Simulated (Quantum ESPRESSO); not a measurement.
# KClO2: valence-band photoemission, part 5 of 16

Wanted: projected DOS of KClO2, weighted into photoemission and X-ray emission spectra, at several levels of theory.

Quantum ESPRESSO 7.5; DFT, PBEsol, plane waves, ultrasoft GBRV pseudopotentials, scalar-relativistic (the session's first sound run).

So far. Step 2 (The base run: self-consistent run): At this level the gap is 2.19 eV on the k-mesh of the self-consistent run, which can miss the band edges.

**5. The base run: bands**

The bands are solved at chosen points on the fixed potential.

bands.in reads:

```
&control
  calculation = 'bands'
  prefix = 'pes'
  outdir = './tmp'
  pseudo_dir = './pp'
  verbosity = 'high'
/
&system
  ibrav = 0
  nat = 8
  ntyp = 3
  ecutwfc = 40.0
  ecutrho = 200.0
  occupations = 'smearing'
  nbnd = 48
  smearing = 'fd'
  degauss = 0.00147
/
&electrons
  conv_thr = 4.8e-08
  mixing_beta = 0.5
  electron_maxstep = 120
  diago_full_acc = .true.
/
ATOMIC_SPECIES
K 39.0983 k_pbesol_v1.4.uspp.F.UPF
Cl 35.4500 cl_pbesol_v1.4.uspp.F.UPF
O 15.9990 o_pbesol_v1.2.uspp.F.UPF
CELL_PARAMETERS angstrom
 3.072300000 -3.189900000 0.000000000
 3.072300000 3.189900000 0.000000000
 0.000000000 0.000000000 7.375500000
ATOMIC_POSITIONS crystal
K 0.000000000 0.000000000 0.500000000
K 0.000000000 0.000000000 0.000000000
Cl 0.468610000 0.531390000 0.750000000
Cl 0.531390000 0.468610000 0.250000000
O 0.881600000 0.531000000 0.250000000
O 0.118400000 0.469000000 0.750000000
O 0.531000000 0.881600000 0.750000000
O 0.469000000 0.118400000 0.250000000
K_POINTS crystal
94
 0.00000000 0.00000000 0.00000000 1
 -0.05000000 0.05000000 0.00000000 1
 -0.10000000 0.10000000 0.00000000 1
 -0.15000000 0.15000000 0.00000000 1
 -0.20000000 0.20000000 0.00000000 1
 -0.25000000 0.25000000 0.00000000 1
 ! [... 86 more points ...]
 0.00000000 0.50000000 0.45000000 1
 0.00000000 0.50000000 0.50000000 1
```

Command:

```bash
$ OMP_NUM_THREADS=1 mpirun -n 4 pw.x -nk 4 -in bands.in > bands.out
```

The program printed:

```text
[banner, memory and clock lines left out]
Program PWSCF v.7.5 starts

          URL

     Atomic positions and unit cell read from directory:
     ./tmp/pes.save/

     Message from routine setup:
     using ibrav=0 with symmetry is DISCOURAGED, use correct ibrav instead

     G-vector sticks info

     bravais-lattice index     =            0
     lattice parameter (alat)  =       8.3693  a.u.
     unit-cell volume          =     975.5707 (a.u.)^3
     number of atoms/cell      =            8
     number of atomic types    =            3
     number of electrons       =        56.00
     number of Kohn-Sham states=           48
     kinetic-energy cutoff     =      40.0000  Ry
     charge density cutoff     =     200.0000  Ry
     Exchange-correlation= SLA  PW   PSX  PSC
                           (   1   4  10   8   0   0   0)

     celldm(1)=   8.369266  celldm(2)=   0.000000  celldm(3)=   0.000000
     celldm(4)=   0.000000  celldm(5)=   0.000000  celldm(6)=   0.000000

     crystal axes: (cart. coord. in units of alat)
               a(1) = (   0.693705  -0.720259   0.000000 )
               a(2) = (   0.693705   0.720259   0.000000 )
               a(3) = (   0.000000   0.000000   1.665340 )

     reciprocal axes: (cart. coord. in units 2 pi/alat)
               b(1) = (  0.720767 -0.694195  0.000000 )
               b(2) = (  0.720767  0.694195 -0.000000 )
               b(3) = ( -0.000000  0.000000  0.600478 )

     PseudoPot. # 1 for K  read from file:
     ./pp/k_pbesol_v1.4.uspp.F.UPF
     Pseudo is Ultrasoft + core correction, Zval =  9.0
     Generated by new atomic code, or converted to UPF format
     Using radial grid of  841 points,  6 beta functions with:
                l(1) =   0
                l(2) =   0
                l(3) =   1
                l(4) =   1
                l(5) =   2
                l(6) =   2
     Q(r) pseudized with  6 coefficients,  rinner =    1.500   1.500   1.500
                                                       1.500   1.500

     PseudoPot. # 2 for Cl read from file:
     ./pp/cl_pbesol_v1.4.uspp.F.UPF
     Pseudo is Ultrasoft + core correction, Zval =  7.0
     Generated by new atomic code, or converted to UPF format
     Using radial grid of  909 points,  6 beta functions with:
                l(1) =   0
                l(2) =   0
                l(3) =   1
                l(4) =   1
                l(5) =   2
                l(6) =   2
     Q(r) pseudized with  8 coefficients,  rinner =    1.300   1.300   1.300
                                                       1.300   1.300

     PseudoPot. # 3 for O  read from file:
     ./pp/o_pbesol_v1.2.uspp.F.UPF
     Pseudo is Ultrasoft + core correction, Zval =  6.0
     Generated by new atomic code, or converted to UPF format
     Using radial grid of  737 points,  5 beta functions with:
                l(1) =   0
                l(2) =   0
                l(3) =   1
                l(4) =   1
                l(5) =   2
     Q(r) pseudized with  8 coefficients,  rinner =    0.900   0.900   0.900
                                                       0.900   0.900

     atomic species   valence    mass     pseudopotential
     K                 9.00    39.09830     K ( 1.00)
     Cl                7.00    35.45000     Cl( 1.00)
     O                 6.00    15.99900     O ( 1.00)

      8 Sym. Ops., with inversion, found ( 4 have fractional translation)

                                    s                        frac. trans.

      isym =  1     identity

 cryst.   s( 1) = (     1          0          0      )
                  (     0          1          0      )
                  (     0          0          1      )

 cart.    s( 1) = (  1.0000000 -0.0000000  0.0000000 )
                  (  0.0000000  1.0000000  0.0000000 )
                  (  0.0000000  0.0000000  1.0000000 )

      isym =  2     180 deg rotation - cart. axis [0,0,1]

 cryst.   s( 2) = (    -1          0          0      )    f =(  0.0000000 )
                  (     0         -1          0      )       (  0.0000000 )
                  (     0          0          1      )       ( -0.5000000 )

 cart.    s( 2) = ( -1.0000000  0.0000000  0.0000000 )    f =(  0.0000000 )
                  ( -0.0000000 -1.0000000  0.0000000 )       (  0.0000000 )
                  (  0.0000000  0.0000000  1.0000000 )       ( -0.8326701 )

      isym =  3     180 deg rotation - cart. axis [0,1,0]

 cryst.   s( 3) = (     0         -1          0      )    f =(  0.0000000 )
                  (    -1          0          0      )       (  0.0000000 )
                  (     0          0         -1      )       ( -0.5000000 )

 cart.    s( 3) = ( -1.0000000 -0.0000000  0.0000000 )    f =(  0.0000000 )
                  ( -0.0000000  1.0000000  0.0000000 )       (  0.0000000 )
                  (  0.0000000  0.0000000 -1.0000000 )       ( -0.8326701 )

      isym =  4     180 deg rotation - cart. axis [1,0,0]

 cryst.   s( 4) = (     0          1          0      )
                  (     1          0          0      )
                  (     0          0         -1      )

 cart.    s( 4) = (  1.0000000  0.0000000  0.0000000 )
                  (  0.0000000 -1.0000000  0.0000000 )
                  (  0.0000000  0.0000000 -1.0000000 )

      isym =  5     inversion

 cryst.   s( 5) = (    -1          0          0      )
                  (     0         -1          0      )
                  (     0          0         -1      )

 cart.    s( 5) = ( -1.0000000  0.0000000  0.0000000 )
                  ( -0.0000000 -1.0000000  0.0000000 )
                  (  0.0000000  0.0000000 -1.0000000 )

      isym =  6     inv. 180 deg rotation - cart. axis [0,0,1]

 cryst.   s( 6) = (     1          0          0      )    f =(  0.0000000 )
                  (     0          1          0      )       (  0.0000000 )
                  (     0          0         -1      )       ( -0.5000000 )

 cart.    s( 6) = (  1.0000000 -0.0000000  0.0000000 )    f =(  0.0000000 )
                  (  0.0000000  1.0000000  0.0000000 )       (  0.0000000 )
                  (  0.0000000  0.0000000 -1.0000000 )       ( -0.8326701 )

      isym =  7     inv. 180 deg rotation - cart. axis [0,1,0]

 cryst.   s( 7) = (     0          1          0      )    f =(  0.0000000 )
                  (     1          0          0      )       (  0.0000000 )
                  (     0          0          1      )       ( -0.5000000 )

 cart.    s( 7) = (  1.0000000  0.0000000  0.0000000 )    f =(  0.0000000 )
                  (  0.0000000 -1.0000000  0.0000000 )       (  0.0000000 )
                  (  0.0000000  0.0000000  1.0000000 )       ( -0.8326701 )

      isym =  8     inv. 180 deg rotation - cart. axis [1,0,0]

[...]
k(   87) = (  -0.0000000   0.5000000   0.1500000), wk =   0.0212766
        k(   88) = (  -0.0000000   0.5000000   0.2000000), wk =   0.0212766
        k(   89) = (  -0.0000000   0.5000000   0.2500000), wk =   0.0212766
        k(   90) = (  -0.0000000   0.5000000   0.3000000), wk =   0.0212766
        k(   91) = (  -0.0000000   0.5000000   0.3500000), wk =   0.0212766
        k(   92) = (  -0.0000000   0.5000000   0.4000000), wk =   0.0212766
        k(   93) = (  -0.0000000   0.5000000   0.4500000), wk =   0.0212766
        k(   94) = (  -0.0000000   0.5000000   0.5000000), wk =   0.0212766

     Dense  grid:    46547 G-vectors     FFT dimensions: (  40,  40,  64)

     Smooth grid:    33331 G-vectors     FFT dimensions: (  36,  36,  60)

     Dynamical RAM for                 wfc:       3.05 MB

     Dynamical RAM for     wfc (w. buffer):       3.05 MB

     Dynamical RAM for           str. fact:       2.13 MB

     Dynamical RAM for           local pot:       0.00 MB

     Dynamical RAM for          nlocal pot:       7.89 MB

     Dynamical RAM for                qrad:       3.41 MB

     Dynamical RAM for          rho,v,vnew:       4.47 MB

     Dynamical RAM for           G-vectors:       2.92 MB

     Dynamical RAM for          h,s,v(r/c):       0.42 MB

     Dynamical RAM for          <psi|beta>:       0.09 MB

     Dynamical RAM for                 psi:       6.11 MB

     Dynamical RAM for                hpsi:       6.11 MB

     Dynamical RAM for                spsi:       6.11 MB

     Dynamical RAM for      wfcinit/wfcrot:       6.16 MB

     Dynamical RAM for           addusdens:      34.27 MB

     Check: negative core charge=   -0.000002

     The potential is recalculated from file :
     ./tmp/pes.save/charge-density

     negative rho (up, down):  2.570E-02 0.000E+00
     Starting wfcs are   40 randomized atomic wfcs +    8 random wfcs

     Band Structure Calculation
     Davidson diagonalization with overlap

     Computing kpt #:     1  of    24 on this pool

     Computing kpt #:     2  of    24 on this pool
     c_bands:  1 eigenvalues not converged

     Computing kpt #:     3  of    24 on this pool
     c_bands:  1 eigenvalues not converged

     Computing kpt #:     4  of    24 on this pool
     c_bands:  1 eigenvalues not converged

     Computing kpt #:     5  of    24 on this pool
     c_bands:  1 eigenvalues not converged

     Computing kpt #:     6  of    24 on this pool

     Computing kpt #:     7  of    24 on this pool

     Computing kpt #:     8  of    24 on this pool

     Computing kpt #:     9  of    24 on this pool

     Computing kpt #:    10  of    24 on this pool

     Computing kpt #:    11  of    24 on this pool

     Computing kpt #:    12  of    24 on this pool

     Computing kpt #:    13  of    24 on this pool

     Computing kpt #:    14  of    24 on this pool

     Computing kpt #:    15  of    24 on this pool

     Computing kpt #:    16  of    24 on this pool

     Computing kpt #:    17  of    24 on this pool

     Computing kpt #:    18  of    24 on this pool

     Computing kpt #:    19  of    24 on this pool

     Computing kpt #:    20  of    24 on this pool

     Computing kpt #:    21  of    24 on this pool

     Computing kpt #:    22  of    24 on this pool

     Computing kpt #:    23  of    24 on this pool

     Computing kpt #:    24  of    24 on this pool

     ethr =  8.57E-11,  avg # of iterations = 70.2

     End of band structure calculation

          k = 0.0000 0.0000 0.0000 (  4171 PWs)   bands (ev):

   -24.5671 -24.5308 -18.6528 -18.6335 -15.0300 -15.0300  -8.7154  -8.2602
    -8.1429  -8.0994  -8.0736  -8.0611  -7.9832  -7.7325  -3.3217  -3.3077
    -3.2695  -3.1276  -2.7441  -1.8429   1.3424   1.5198   1.5324   1.5861
     1.8080   1.8380   4.2536   4.7453   7.8806   9.2288   9.4879   9.6387
     9.7647  10.2411  10.5614  11.7062  11.9841  12.2314  12.7460  13.0051
    13.0693  13.5682  13.6949  13.8304  13.8481  14.0494  14.1529  15.7096

          k = 0.0000 0.0694 0.0000 (  4183 PWs)   bands (ev):

   -24.5668 -24.5306 -18.6505 -18.6301 -15.0380 -15.0306  -8.7264  -8.2883
    -8.1355  -8.0991  -8.0767  -8.0631  -7.9827  -7.7478  -3.2891  -3.2865
    -3.2493  -3.0988  -2.7313  -1.8428   1.3424   1.5164   1.5181   1.5973
     1.8151   1.8331   4.2400   4.7248   7.8853   9.1757   9.3943   9.5716
     9.7530  10.2657  10.5863  11.7572  12.0183  12.2617  12.5130  13.0044
    13.3323  13.5775  13.6658  13.6789  13.9265  14.1798  14.1886  15.7436

          k = 0.0000 0.1388 0.0000 (  4198 PWs)   bands (ev):

   -24.5659 -24.5301 -18.6434 -18.6204 -15.0541 -15.0393  -8.7582  -8.3640
    -8.1196  -8.0988  -8.0846  -8.0689  -7.9808  -7.7905  -3.2246  -3.1967
    -3.1900  -3.0165  -2.6948  -1.8420   1.3429   1.4791   1.5067   1.6303
     1.8190   1.8362   4.2013   4.6661   7.8911   9.0263   9.1466   9.3775
[...]
k =-0.0000 0.2083 0.0000 (  4186 PWs)   bands (ev):

[...]
k = 0.0000 0.2777 0.0000 (  4184 PWs)   bands (ev):

[...]
k = 0.0000 0.3471 0.0000 (  4164 PWs)   bands (ev):

[...]
k =-0.0000 0.4165 0.0000 (  4172 PWs)   bands (ev):

[...]
k =-0.0000 0.4859 0.0000 (  4152 PWs)   bands (ev):

[...]
k = 0.0000 0.5554 0.0000 (  4148 PWs)   bands (ev):

[...]
k = 0.0000 0.6248 0.0000 (  4140 PWs)   bands (ev):

[...]
k = 0.0000 0.6942 0.0000 (  4148 PWs)   bands (ev):

[...]
k = 0.0026 0.6942 0.0000 (  4144 PWs)   bands (ev):

[...]
k = 0.0052 0.6942 0.0000 (  4148 PWs)   bands (ev):

[...]
k = 0.0078 0.6942 0.0000 (  4148 PWs)   bands (ev):

[...]
k = 0.0104 0.6942 0.0000 (  4148 PWs)   bands (ev):

[...]
k = 0.0130 0.6942 0.0000 (  4148 PWs)   bands (ev):

[...]
k = 0.0156 0.6942 0.0000 (  4148 PWs)   bands (ev):

[...]
k = 0.0183 0.6942 0.0000 (  4152 PWs)   bands (ev):

[...]
k = 0.0209 0.6942 0.0000 (  4152 PWs)   bands (ev):

[...]
k = 0.6947-0.0000 0.0000 (  4148 PWs)   bands (ev):

[...]
k = 0.4863-0.0000 0.0000 (  4136 PWs)   bands (ev):

[...]
k = 0.3473-0.0000 0.0000 (  4186 PWs)   bands (ev):

[...]
k = 0.3473-0.0000 0.3002 (  4158 PWs)   bands (ev):

[...]
k = 0.4863-0.0000 0.3002 (  4166 PWs)   bands (ev):

[...]
k = 0.6947-0.0000 0.3002 (  4156 PWs)   bands (ev):

[...]
k = 0.0235 0.6942 0.3002 (  4152 PWs)   bands (ev):

[...]
k = 0.0209 0.6942 0.3002 (  4148 PWs)   bands (ev):

[...]
k = 0.0183 0.6942 0.3002 (  4152 PWs)   bands (ev):

[...]
k = 0.0156 0.6942 0.3002 (  4152 PWs)   bands (ev):

[...]
k = 0.0130 0.6942 0.3002 (  4152 PWs)   bands (ev):

[...]
k = 0.0104 0.6942 0.3002 (  4148 PWs)   bands (ev):

[...]
k = 0.0078 0.6942 0.3002 (  4148 PWs)   bands (ev):

[...]
10.7746  10.7746  12.6775  12.6775  13.0321  13.0321  13.3836  13.3836
    13.4178  13.4178  13.8238  13.8238  14.1451  14.1451  14.4390  14.4390

          k = 0.0052 0.6942 0.3002 (  4148 PWs)   bands (ev):

   -24.5392 -24.5392 -18.5202 -18.5202 -15.1995 -15.1995  -9.1457  -9.1457
    -8.1752  -8.1752  -8.1166  -8.1166  -7.9932  -7.9932  -2.3717  -2.3717
    -2.2236  -2.2236  -2.0125  -2.0125   1.4513   1.4513   1.5137   1.5137
     2.1387   2.1387   3.8496   3.8496   7.0463   7.0463   7.1425   7.1425
    10.7745  10.7745  12.6777  12.6777  13.0336  13.0336  13.3842  13.3842
    13.4163  13.4163  13.8274  13.8274  14.1411  14.1411  14.4392  14.4392

[... further rows ...]
```

The job ended after 3 min (4 MPI ranks of Arm Neoverse V1, shared host; 12 min of CPU time).

Numbers from this step:

* gap on the path: 2.192 eV
* least direct gap on the path: 2.932 eV
* valence top on path: 1.00e-4 eV

The electronic bands at the labelled points (eV, zero at the valence-band maximum; v1 is the highest filled band, c1 the lowest empty one):

```
     point     v4     v3     v2     v1    c1    c2    c3    c4
         Γ  -2.94  -2.91  -0.49   0.00  3.13  4.48  4.74  4.89
   halfway  -2.92  -2.78  -0.74  -0.40  2.94  3.29  3.49  3.60
         Y  -2.66  -2.56  -0.91  -0.78  2.19  2.35  2.39  2.41
   halfway  -2.65  -2.56  -0.91  -0.78  2.19  2.36  2.39  2.41
        C0  -2.65  -2.56  -0.91  -0.78  2.20  2.36  2.40  2.42
jump to Σ0  -2.65  -2.56  -0.91  -0.78  2.20  2.36  2.40  2.42
   halfway  -2.76  -2.60  -0.62  -0.43  3.23  3.60  3.66  3.70
         Γ  -2.94  -2.91  -0.49   0.00  3.13  4.48  4.74  4.89
   halfway  -2.97  -2.95  -0.42  -0.08  3.35  4.31  4.76  4.87
         Z  -3.03  -3.03  -0.26  -0.26  3.85  3.85  4.81  4.81
   halfway  -2.67  -2.67  -0.57  -0.57  3.47  3.47  3.69  3.69
        A0  -2.60  -2.60  -0.89  -0.89  2.31  2.31  2.41  2.41
jump to E0  -2.60  -2.60  -0.89  -0.89  2.31  2.31  2.41  2.41
   halfway  -2.61  -2.61  -0.90  -0.90  2.30  2.30  2.40  2.40
         T  -2.61  -2.61  -0.90  -0.90  2.30  2.30  2.40  2.40
   halfway  -2.64  -2.57  -0.91  -0.83  2.23  2.37  2.37  2.41
         Y  -2.66  -2.56  -0.91  -0.78  2.19  2.35  2.39  2.41
 jump to Γ  -2.94  -2.91  -0.49   0.00  3.13  4.48  4.74  4.89
   halfway  -2.96  -2.86  -0.56  -0.23  3.17  3.69  4.16  4.45
         S  -3.02  -2.83  -0.58  -0.48  2.46  2.92  4.13  4.34
   halfway  -3.00  -2.86  -0.59  -0.52  2.54  2.87  4.21  4.33
         R  -2.93  -2.93  -0.58  -0.58  2.72  2.72  4.30  4.30
```

At this level the gap is 2.19 eV on the path.

The path shows an indirect gap of 2.19 eV (valence top at Γ, conduction bottom at Y). The least direct gap is 2.93 eV.

(Part 5 of 16 ends here.)

[Logs are printed without paths, hosts, clocks, repeated set-up lines and the standing remarks that a program may print on its own settings, such as how far it seeks lower states.]

[Hosts, paths, dates, database ids (printed as entryN), source tags and the programs' standing remarks are cut or masked in the printed files.]

[Maps of the electrostatic potential energy from the unnamed code leave out the sawtooth potential of an applied field or a dipole correction, so their vacuum need not be flat; work functions include it.]

[Peak lists hold at most the 14 tallest peaks of each spectrum; further lines can be left out.]
